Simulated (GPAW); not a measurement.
Records of electronic-structure calculations.

```json
{"subject": "LiBr: optical spectrum from first principles", "lattice_ang": [[-0.0, 2.7506, 2.7506], [2.7506, -0.0, 2.7506], [2.7506, 2.7506, -0.0]], "atoms": [["Br", 0.5, 0.5, 0.5], ["Li", 0.0, 0.0, 0.0]], "method": "DFT, LDA, plane-wave PAW (GPAW data sets), scalar-relativistic, RPA, optical limit (and 2 further levels or steps)", "program": "GPAW 26.7.0", "settings_of_one_run": "response mesh 16×16×16, line width 0.1 eV, local field cutoff 50 eV, cutoff 450 eV, RPA kernel", "cost": "3 runs, 66 s in all on 1 thread of Arm Neoverse V1, shared host (the runs of this entry)", "notes": "Excitons and phonon-assisted transitions are missing; LDA gaps are as a rule too small, which pulls the onset down and ε∞ up. Distinct maxima of Im ε, read by a parabola through the highest points, lie at 6.27 eV (4.5), 6.76 eV (5.0), 7.49 eV (6.9) and 8.86 eV (4.1).", "results": {"electronic_dielectric_constant_eps_infinity_mean_over_x_y_and_z_by_symmetry_where_fewer_were_run_rpa": "3.27", "main_peak_of_im_epsilon_first_axis": "7.49 eV"}}
```

[Machine, clock and banner lines and Python warnings are left out of the logs.]

[Logs are printed without paths, hosts, clocks, repeated set-up lines and the standing remarks that a program may print on its own settings, such as how far it seeks lower states.]

[Hosts, paths, dates, database ids (printed as entryN), source tags and the programs' standing remarks are cut or masked in the printed files.]
